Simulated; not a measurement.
# LiF (Fm-3m): Tl_Li-Te_F, q = −1, part 2 of 2

Aim: the structure, spin and electronic states of Tl_Li-Te_F in LiF (Fm-3m) with charge −1. The model is a cell of 54 host atoms with 1 Li and 1 F taken out and 1 Tl and 1 Te put in.

Plane-wave PAW DFT, PBEsol; relaxation and single points of a defect supercell at fixed charge in a uniform background.

So far: The starting structure; Geometry, PBEsol.

### Step 3. Single point

Level of this step: plane-wave PAW DFT, PBEsol; single point of a charged defect supercell on the structure relaxed with PBEsol; PAW set soft_1.

Defect states can disperse in a cell of this size, so the energy is taken again at a 2×2×2 shifted mesh, on the relaxed structure. This run also reports how far each state near the gap is spread.

The sampling is now a 2×2×2 shifted mesh.

Input file qm1.point/input.yaml:

```yaml
crystal:
  checkpoint: "../qm1.relax.run"
  host: checkpoint
total_charge: -1
basis:
  ecutwfc: 420
  xc_grid: 2
hamiltonian:
  xc: pbesol
  pseudopotentials: { kind: paw, paw: { folder: soft_1 }, xc_functional: pbe }
kpoints:
  mp_grid: { grid: [2, 2, 2], shift: [0.5, 0.5, 0.5] }
scf:
  occupations: { method: fermi_dirac, width: 0.01 }
  max_iter: 100
output:
  forces: true
  eigenvalues: true
  charged_corrections:
    epsilon: 2.09
    static_epsilon: 9.46
    defect_position: [0.583333, 0.583333, 0.416667]
  eigenstates: { localisation: true }
  populations: true
  band_densities: [{ bands: [v1, v1] }, { bands: [c1, c1] }]
  write_density: true
  write_potential: true
  volumetric_format: npy
  elf: true
checkpoint:
  read: "../qm1.relax.run"
  write: "../qm1.point.run"
  compress: false
  write_wavefunctions: false
  write_every: 100000
```

Run with:

```sh
> dft run input.yaml --threads 4 --pin off --max-ram 7536MiB --backend cpu --events-out ev --progress --plain --runs-dir out
```

Numbers of over 12 decimals in the logs are rounded to 6 here.

Log:

```text
[...]
crystal.checkpoint: the structure is that of <dir>, a `relax` run, at its step 17: its result, under pbesol at a charge of -1 e; 54 atoms read, 0 with a starting moment; crystal.structure_sha256 for this input is
[...]
Crystal: 54 atoms, lattice volume = 434.138 Å³
Basis set: ecut = 420 eV, 8441 PW (Γ), exchange–correlation on 120×120×120 points (8 copies of the dense FFT grid, shifted against one another)
Bands: 199, of which v1, the nominal top of the filled ones, is band 145 counted from 1 (144 counted from 0)
Symmetry: 1 space group operations
[...]
k-points: 4 of 8 (time reversal used)
[...]
Stability of the state it starts from, as read at its close in the unpolarized treatment: not read negative (Ritz values of 1 − χ₀K, real part plus size of imaginary part, from 1.1 to 1.2, by its mixing steps under no symmetry)
[...]
iter 1 solved again at ethr=1.18e-6 eV; its pass at ethr=3.10e-3 eV (dr2=3.42e-3 eV) is discarded
[...]
SCF iter   7: F=-44350.853475 eV  HF=-44350.853475 eV  |F-HF|=2.40e-10  |Δ(HF+E_count)|=   1.97e-8  Δρ=1.07e-6  dr2=4.35e-9  ethr=3.45e-11  ⟨swp⟩=7.8  Hψ=3834  notcnv=0
SCF 1 converged in 7 iterations: F = -44350.853475 eV  dr2 = 4.35e-9
[...]
SCF converged after 7 iterations
Free energy (F): -44350.853475 eV
[...]
Internal energy: -44350.853475 eV  (E = F + TS)
E sigma→0 (E₀):  -44350.853475 eV
Fermi energy:    9.038388 eV
[...]
--- Forces (eV/Å), atoms counted from 1 ---
  atom   1  Li    -0.00406176    -0.00455074    -0.01332092
  atom   2  F     -0.00458353    -0.00041767    -0.00910663
  [... 25 atoms left out ...]
  atom  28  Te     0.03149294     0.06730297     0.08967178
  [... 3 atoms left out ...]
  atom  32  F      0.00864712     0.01515474     0.04490993
  atom  33  Li    -0.00225160    -0.03178896    -0.01247232
  atom  34  F      0.01738683     0.00411054     0.01522373
  atom  35  Li    -0.00388224    -0.00231097     0.00715916
  [... 8 atoms left out ...]
  atom  44  F      0.02576641     0.02333327     0.04934943
  atom  45  Li    -0.02252343     0.00170117    -0.01662281
  atom  46  F     -0.00208232     0.01518899     0.01987711
  atom  47  Li     0.00403813    -0.00193194     0.00712474
  [... 3 atoms left out ...]
  atom  51  Tl    -0.02506779    -0.03102529    -0.00402007
  [... 3 atoms left out ...]
  max |Σ_I F_I| component: 3.61e-6 eV/Å
--- Charged-cell corrections in eV (Makov–Payne, q = -1.000 e, ε = 2.090 of the electrons, 9.460 with the ions) ---
[...]
E_corr1          = +1.314032  (monopole, q²α_M/2εL)
  F Makov-Payne    = n/a  (the rows are of the electrons' constant alone; dft place-levels tells what screens the charge)
[...]
--- Band table (eV) ---
[...]
[... further k-points left out ...]
--- Löwdin populations: 54 sites ---
  site symbol       q [e]
     0     Li      2.2210
     1      F      7.7106
  [... 25 atoms left out ...]
    27     Te     16.7201
  [... 3 atoms left out ...]
    31      F      7.6749
    32     Li      2.2582
    33      F      7.6624
    34     Li      2.2515
  [... 8 atoms left out ...]
    43      F      7.6721
    44     Li      2.2574
    45      F      7.6611
    46     Li      2.2504
  [... 3 atoms left out ...]
    50     Tl     13.0842
  [... 3 atoms left out ...]
  spilling = 0.005894 (of n_electrons = 290.000000)
--- Band densities, each state counted as filled ---
  window                                       electrons  max residual (eV)  cut levels
  bands: [v1, v1]                               2.000000             1.2e-9           0
  bands: [c1, c1]                               2.000000             3.0e-4           0
```

Run time: 35 s. Hardware: 4 threads of Arm Neoverse V1, shared host; peak memory 1.9 GiB; 2.2 min of CPU time.

In the SCF lines HF is the Harris–Foulkes energy and dr2 the Hartree energy of the density residual, in eV; the loop may stop once dr2 is under the threshold and the program's other checks hold. Hψ counts applications of the Hamiltonian.

Under PBEsol at a 2×2×2 shifted mesh the largest force component on this structure is 0.09 eV/Å.

States next to the filling edge at the first k-point, on the run's own zero (eigenstates.tsv). The participation number counts the atoms that a state is spread over, of 54; bands count from 0.

```
spin  band  energy (eV)  occupation  participation  largest share on  share
both   139        2.738        2.00           10.2               F34   0.19
both   140        2.824        2.00            5.3               F46   0.29
both   141        4.845        2.00            7.9              Tl51   0.26
both   142        6.487        2.00            4.4              Te28   0.45
both   143        6.710        2.00            4.2              Te28   0.47
both   144        7.069        2.00            6.7              Te28   0.30
both   145       10.957        0.00           10.9              Tl51   0.24
both   146       11.061        0.00           10.7              Tl51   0.25
both   147       11.890        0.00           20.1              Tl51   0.15
both   148       12.449        0.00           41.3              Tl51   0.06
both   149       12.824        0.00           29.2              Te28   0.06
```

Under PBEsol at the first k-point of a 2×2×2 shifted mesh, the highest filled state is spread over 7 of 54 atoms, and the lowest empty one, 3.89 eV above it, is spread over 11 of 54 atoms.

Löwdin populations of the atoms near the centre, and their excess over far atoms of the same element, which can also hold differences between inequivalent host sites (the log counts sites from 0):

```
atom  distance from the centre (Å)  electrons  excess
Tl51                          1.04     13.084       -
Te28                          1.66     16.720       -
 F32                          2.45      7.675  -0.047
 F44                          2.45      7.672  -0.050
 F34                          2.49      7.662  -0.060
 F46                          2.51      7.661  -0.061
Li35                          2.52      2.251   0.029
Li47                          2.53      2.250   0.028
```

Smooth density of the highest filled band in the ab plane at fractional z = 0.417, through the centre, with atoms of F within 0.45 Å of it.

Values in units of 1e-2 Å⁻³, 13 rows by 16 columns, each cell a mean:
```
0.0 0.0 0.0 0.0 0.0 0.0 0.0 0.0 0.0 0.2 0.2 0.1 0.0 0.0 0.1 0.0
0.0 0.0 0.0 0.0 0.0 0.0 0.0 0.0 0.1 0.7 1.1 0.5 0.1 0.4 0.1 0.0
0.0 0.0 0.0 0.0 0.0 0.1 0.1 0.1 0.5 2.1 4.0 3.2 1.1 0.2 0.1 0.0
0.1 0.0 0.0 0.0 0.0 0.3 0.7 0.4 0.4 1.9 3.8 6.8 4.6 1.4 0.2 0.1
0.7 0.5 0.1 0.0 0.1 0.2 1.7 3.3 1.6 2.3 5.0 3.1 5.4 2.7 0.8 0.3
0.8 2.1 0.8 0.6 0.3 0.8 0.7 4.5 7.6 2.9 2.0 1.8 2.3 1.6 0.5 0.2
0.1 0.3 0.3 0.6 0.4 2.3 2.7 0.6 4.8 7.2 2.4 0.3 0.4 0.4 0.1 0.0
0.0 0.0 0.0 0.0 0.2 1.6 3.8 2.8 0.7 2.7 2.7 0.9 0.1 0.0 0.0 0.0
0.0 0.0 0.0 0.0 0.0 0.4 1.3 1.7 0.8 0.2 0.6 0.5 0.1 0.0 0.0 0.0
0.0 0.0 0.0 0.0 0.0 0.0 0.1 0.1 0.2 0.0 0.0 0.1 0.0 0.0 0.0 0.0
0.0 0.0 0.0 0.0 0.0 0.0 0.0 0.2 1.1 0.4 0.0 0.0 0.0 0.0 0.0 0.0
0.0 0.0 0.0 0.0 0.0 0.0 0.0 0.1 0.8 1.7 0.2 0.0 0.0 0.0 0.0 0.0
0.0 0.0 0.0 0.0 0.0 0.0 0.0 0.0 0.2 0.7 0.4 0.1 0.0 0.0 0.0 0.0
```
Columns run along a (8.5 Å), rows up along b (8.5 Å). Atoms in or near the plane, at fractional coordinates: F at (0.11, 0.54), F at (0.15, 0.87), F at (0.53, 0.13).

Smooth density of the lowest empty band in the ab plane at fractional z = 0.417, through the centre, with atoms of F within 0.45 Å of it.

Values in Å⁻³, 13 rows by 16 columns, each cell a mean:
```
0.000 0.000 0.001 0.000 0.001 0.003 0.004 0.003 0.007 0.014 0.010 0.003 0.000 0.001 0.002 0.001
0.001 0.000 0.001 0.001 0.001 0.006 0.009 0.006 0.008 0.028 0.041 0.024 0.004 0.005 0.002 0.002
0.001 0.001 0.000 0.000 0.001 0.005 0.015 0.026 0.035 0.052 0.077 0.066 0.028 0.005 0.001 0.000
0.000 0.000 0.000 0.000 0.000 0.002 0.009 0.027 0.051 0.039 0.042 0.067 0.052 0.021 0.005 0.001
0.000 0.000 0.000 0.001 0.001 0.001 0.001 0.007 0.016 0.013 0.020 0.018 0.029 0.020 0.009 0.003
0.001 0.001 0.002 0.000 0.001 0.003 0.002 0.001 0.002 0.005 0.011 0.015 0.018 0.012 0.007 0.003
0.002 0.001 0.001 0.000 0.001 0.005 0.007 0.005 0.001 0.007 0.022 0.036 0.038 0.022 0.008 0.003
0.002 0.001 0.000 0.000 0.001 0.004 0.010 0.014 0.009 0.002 0.008 0.020 0.027 0.023 0.011 0.003
0.002 0.001 0.000 0.000 0.000 0.002 0.005 0.009 0.010 0.006 0.001 0.004 0.008 0.010 0.006 0.002
0.002 0.001 0.000 0.000 0.000 0.000 0.001 0.001 0.002 0.003 0.002 0.000 0.001 0.001 0.001 0.001
0.000 0.000 0.000 0.000 0.000 0.000 0.000 0.000 0.005 0.003 0.001 0.000 0.000 0.001 0.001 0.000
0.000 0.000 0.000 0.000 0.000 0.001 0.002 0.001 0.002 0.003 0.000 0.000 0.000 0.000 0.000 0.000
0.000 0.000 0.000 0.000 0.001 0.002 0.004 0.004 0.003 0.002 0.001 0.000 0.000 0.001 0.001 0.000
```
Columns run along a (8.5 Å), rows up along b (8.5 Å). Atoms in or near the plane, at fractional coordinates: F at (0.11, 0.54), F at (0.15, 0.87), F at (0.53, 0.13).

Electrostatic potential energy in the ab plane at fractional z = 0.417, through the centre, with atoms of F within 0.45 Å of it. With pseudopotentials it is smooth inside the atoms' cores, unlike the true potential.

Values in eV, 13 rows by 16 columns, each cell a mean:
```
  3   3  -8   2   0  -4   5   9   9   7   4   6   7   4   5   1
  7   5 -17 -17   6   7   7   8   9   8   7   7   5 -18 -10   7
  9   9   6   1   8   9   9   8   5   3   5   8   9   3  -2   8
  8   9   7   4   4   8   9   8  -2 -21 -20  -4   7   8   6   6
  6   0   4   7   4   5   6   7   1 -22 -27 -24  -2   8   7   5
  7 -15 -24   2   9   5  -5 -10  -1  -2 -18 -23  -7   7   9   8
 10   7  -7   1   9   8  -4 -22 -19   1   5   3   4   7   8  10
  9  10   9   6   2   5   6  -2  -9   0   8   9   9   8   6   6
  1   8   9   6  -7 -10   4   8   7   5   7   9  10   8   3  -7
 -3   5  -2  -2   4  -1   4   8   8   8   6   7   9   4   5  -1
  7   7   0 -17   2   9   8   0 -22  -9   8   8   9  -6 -15   5
  9   9   8   5   6   9  10   8 -11 -22   4   9   9   7   1   6
  7   9   8   5  -2   2   8  10   9   5   6   8   9   8   4   1
```
Columns run along a (8.5 Å; values clipped at the 3rd and 97th percentile), rows up along b (8.5 Å). Atoms in or near the plane, at fractional coordinates: F at (0.11, 0.54), F at (0.15, 0.87), F at (0.53, 0.13).

### Step 4. Results

```json
{
  "charge": "−1",
  "total moment": "none, the run has no spin polarisation",
  "energy gained in the first finished relaxation of this state as set up": "17.39 eV, from the randomly displaced start",
  "largest displacement from the ideal sites": "1.24 Å",
  "atoms nearest to the centre": "Tl 1.04, Te 1.66, F 2.45, F 2.45, F 2.49, F 2.51, Li 2.52, Li 2.53 Å",
  "highest filled state at the first k-point": "spread over 7 of 54 atoms",
  "lowest empty state at the first k-point": "3.89 eV above it, spread over 11 of 54 atoms"
}
```

In words: At charge −1 the cell relaxes by 17.39 eV from its start (a figure that depends in part on that start) in its first finished relaxation; after the last one (PBEsol) atoms stand up to 1.24 Å from the ideal sites; at the first k-point the highest filled state is spread over 7 of 54 atoms and the lowest empty one lies 3.89 eV above it. The energy fell by 17.388 eV from the randomly displaced start; against the sites as typed, Li29 ends farthest off, by 1.24 Å, once the mean shift is taken out. Atoms in the farther half of the cell moved by 0.11 Å (median): the host may distort by itself, the coarse k-points may move its atoms, or the cell is too small for the defect's strain, so these moves and energies may not be those of an isolated defect. What this leaves open: the images are only 8.5 Å apart; PBEsol makes the gap too small and tends to spread out bound carriers; spin–orbit coupling, which can matter with heavy atoms, is left out.

[Logs are printed without paths, hosts, clocks, repeated set-up lines and the standing remarks that a program may print on its own settings, such as how far it seeks lower states.]

[Hosts, paths, dates, database ids (printed as entryN), source tags and the programs' standing remarks are cut or masked in the printed files.]

[A defect's name tells the site on which it was built; relaxed atoms can leave that site.]

[For some hosts the program warned that the k-mesh of the response run may be too coarse for force constants and the static dielectric constant; such warnings are not shown here.]
